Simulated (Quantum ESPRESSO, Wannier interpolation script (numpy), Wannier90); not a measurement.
# Ti: spin Hall conductivity from Wannier functions, part 3 of 3

Aim: the intrinsic spin Hall conductivity of Ti and its change with filling.

Quantum ESPRESSO and Wannier90; PBE, plane waves, spinors with spin–orbit coupling; Wannier interpolation.

So far. Step 8 (Berry-phase sums): The model follows the run's bands within 1.5 eV of the Fermi energy to 16 meV r.m.s. and 120 meV at worst, inside the 50 and 400 meV that were set as limits. Step 8 (Berry-phase sums): On the meshes from coarse to fine the spin Hall component z:xy at 300 K reads -32, -32 and -32 (hbar/e) S/cm. The last step changes it by under 1 %, so at the Fermi energy the sum has settled for this model.

**9. Spin Hall conductivity by postw90**

Level of this step: PBE plane-wave DFT on spinors with spin-orbit coupling, PseudoDojo norm-conserving fully relativistic potentials; Wannier interpolation, rigid bands, intrinsic parts (Wannier90).

postw90 gives one component by its own formula, as a check of size and sign.

w.win

```
(the same file with)
berry = true
berry_task = shc
shc_method = qiao
berry_kmesh = 20 20 12
shc_alpha = 1
shc_beta = 2
shc_gamma = 3
kubo_adpt_smr = false
kubo_smr_fixed_en_width = 0.1
fermi_energy_min = 12.1795
fermi_energy_max = 14.1795
fermi_energy_step = 0.1
```

Command:

```
$ OMP_NUM_THREADS=1 mpirun -n 4 postw90.x w > shc.out
```

The program printed:

```text
[excerpt: banners, tables of k-points and intermediate centres left out]
                                    SYSTEM
                                    ------
                              Lattice Vectors (Ang)
                    a_1     2.950000   0.000000   0.000000
                    a_2    -1.475000   2.554775   0.000000
                    a_3     0.000000   0.000000   4.680000
                   Unit Cell Volume:      35.27122  (Ang^3)
                        Reciprocal-Space Vectors (Ang^-1)
                    b_1     2.129893   1.229694  -0.000000
                    b_2     0.000000   2.459389   0.000000
                    b_3     0.000000  -0.000000   1.342561
 *----------------------------------------------------------------------------*
 |   Site       Fractional Coordinate          Cartesian Coordinate (Ang)     |
 +----------------------------------------------------------------------------+
 | ti   1   0.33333   0.66667   0.25000   |   -0.00000   1.70318   1.17000    |
 | ti   2   0.66667   0.33333   0.75000   |    1.47500   0.85159   3.51000    |
 *----------------------------------------------------------------------------*
 *-------------------------------- POSTW90 -----------------------------------*
 |  Number of Wannier Functions               :                36             |
 |  Number of electrons per state             :                 1             |
 |  Scissor shift applied to conduction bands :             0.000             |
 |  Number of valence bands                   :       not defined             |
 |  Fermi energy     :      21 steps from   12.180 to   14.180 eV             |
 |  Output verbosity (1=low, 5=high)          :                 1             |
 |  Timing Level (1=low, 5=high)              :                 1             |
[... cut ...]
 +----------------------------------------------------------------------------+
 | Completeness relation is fully satisfied [Eq. (B1), PRB 56, 12847 (1997)]  |
 +----------------------------------------------------------------------------+
 |                  b_k Vectors (Ang^-1) and Weights (Ang^2)                  |
 |                  ----------------------------------------                  |
 |            No.         b_k(x)      b_k(y)      b_k(z)        w_b           |
 |            ---        --------------------------------     --------        |
 +----------------------------------------------------------------------------+
 |                           b_k Directions (Ang^-1)                          |
 |                           -----------------------                          |
 |            No.           x           y           z                         |
 |            ---        --------------------------------                     |
 +----------------------------------------------------------------------------+
 Reading restart information from file w.chk :
 written on   at 21:51:59 ... done
 Reading overlaps from w.mmn in get_AA_R
 Reading spin matrices from w.spn in get_SS_R : Created
 Reading spin matrices from w.spn in get_SHC_R : Created
 Reading overlaps from w.mmn in get_SHC_R
 Properties calculated in module  b e r r y
   * Spin Hall Conductivity
     Qiao's SHC (Phys.Rev.B 98.214402)
     Fermi energy scan
 Calculation started
   k-points       wall      diff
 Interpolation grid: 20 20 12
 Using fixed smearing
       fixed smearing width    0.100 eV
 Output data files related to Spin Hall conductivity:
   * w-shc-fermiscan.dat
 All done: postw90 exiting
```

T = 0 K, mesh [20, 20, 12]. Table of spin Hall conductivity, z:xy by shift of the Fermi energy, zero at the Fermi energy typed for the model:

```
shift of the Fermi energy (eV)  spin Hall conductivity, z:xy ((hbar/e) S/cm)
                        -1.000                                          33.6
                        -0.900                                          18.4
                        -0.800                                           8.3
                        -0.700                                           3.1
                        -0.600                                          17.4
                        -0.500                                           0.8
                        -0.400                                          -1.9
                        -0.300                                          -5.8
                        -0.200                                         -19.3
                        -0.100                                         -42.6
                         0.000                                         -17.3
                         0.100                                          22.6
                         0.200                                          56.2
                         0.300                                           7.7
                         0.400                                           -23
                         0.500                                         -67.4
                         0.600                                          -208
                         0.700                                          -347
                         0.800                                         -75.8
                         0.900                                         -89.6
                         1.000                                          -126
```

The scan is centred on the Fermi energy typed for the model. At zero temperature and on this coarse mesh it is a rough check: at zero shift it gives -17.3, and the dense sum at 300 K gave -31.9 for this component. The two also damp close pairs of states differently (0.1 and 0.02 eV), which matters where spin–orbit splittings are that small.

**10. Size in conductance quanta**

The volume an atom is 17.64 Å³, and its cube root, d = 2.60 Å, serves as a length scale. One conductance quantum over that length gives (e²/h)/d = 3.874×10⁻⁵ S / 2.60×10⁻⁸ cm = 1490 S/cm. The computed -32 (ħ/e) × S/cm is -0.02 of that. For a sample with a resistivity of 50 μΩ cm (σ = 2×10⁴ S/cm, a value assumed for the example) the spin Hall angle, θ = (2e/ħ) σ_s/σ, would be 2 × -32/20000 = -0.32 %; authors who leave out the factor 2 quote half of that.

**11. Outcome**

```json
{
  "spin Hall conductivity z:xy (spin:current,field) at 300 K": "-32 (hbar/e) S/cm",
  "Wannier functions": "36, miss along the path 16 meV r.m.s. near the Fermi energy"
}
```

The spin Hall conductivity z:xy is -32 (hbar/e) S/cm, a small value. Within ±1.0 eV this spin Hall component is largest in size, about -429, with the Fermi energy shifted by 0.70 eV, and it changes sign in that range; away from zero shift the mesh wasn't checked. Only the intrinsic part is computed; wherever there are carriers, scattering adds side-jump and skew parts of either sign.

[Logs and program files are shortened in this print: banners, set-up blocks, solver, clock and traceback lines can be left out without a mark of their own.]

[Logs are printed without paths, hosts, clocks, repeated set-up lines and the standing remarks that a program may print on its own settings, such as how far it seeks lower states.]

[Hosts, paths, dates, database ids (printed as entryN), source tags and the programs' standing remarks are cut or masked in the printed files.]

[Where a cell is said to come from a database of computed structures, the database is the Materials Project.]

[Lattice constants of own cells that a recipe calls measured were typed without a cited source.]

[This study's Quantum ESPRESSO runs used version 7.5.]
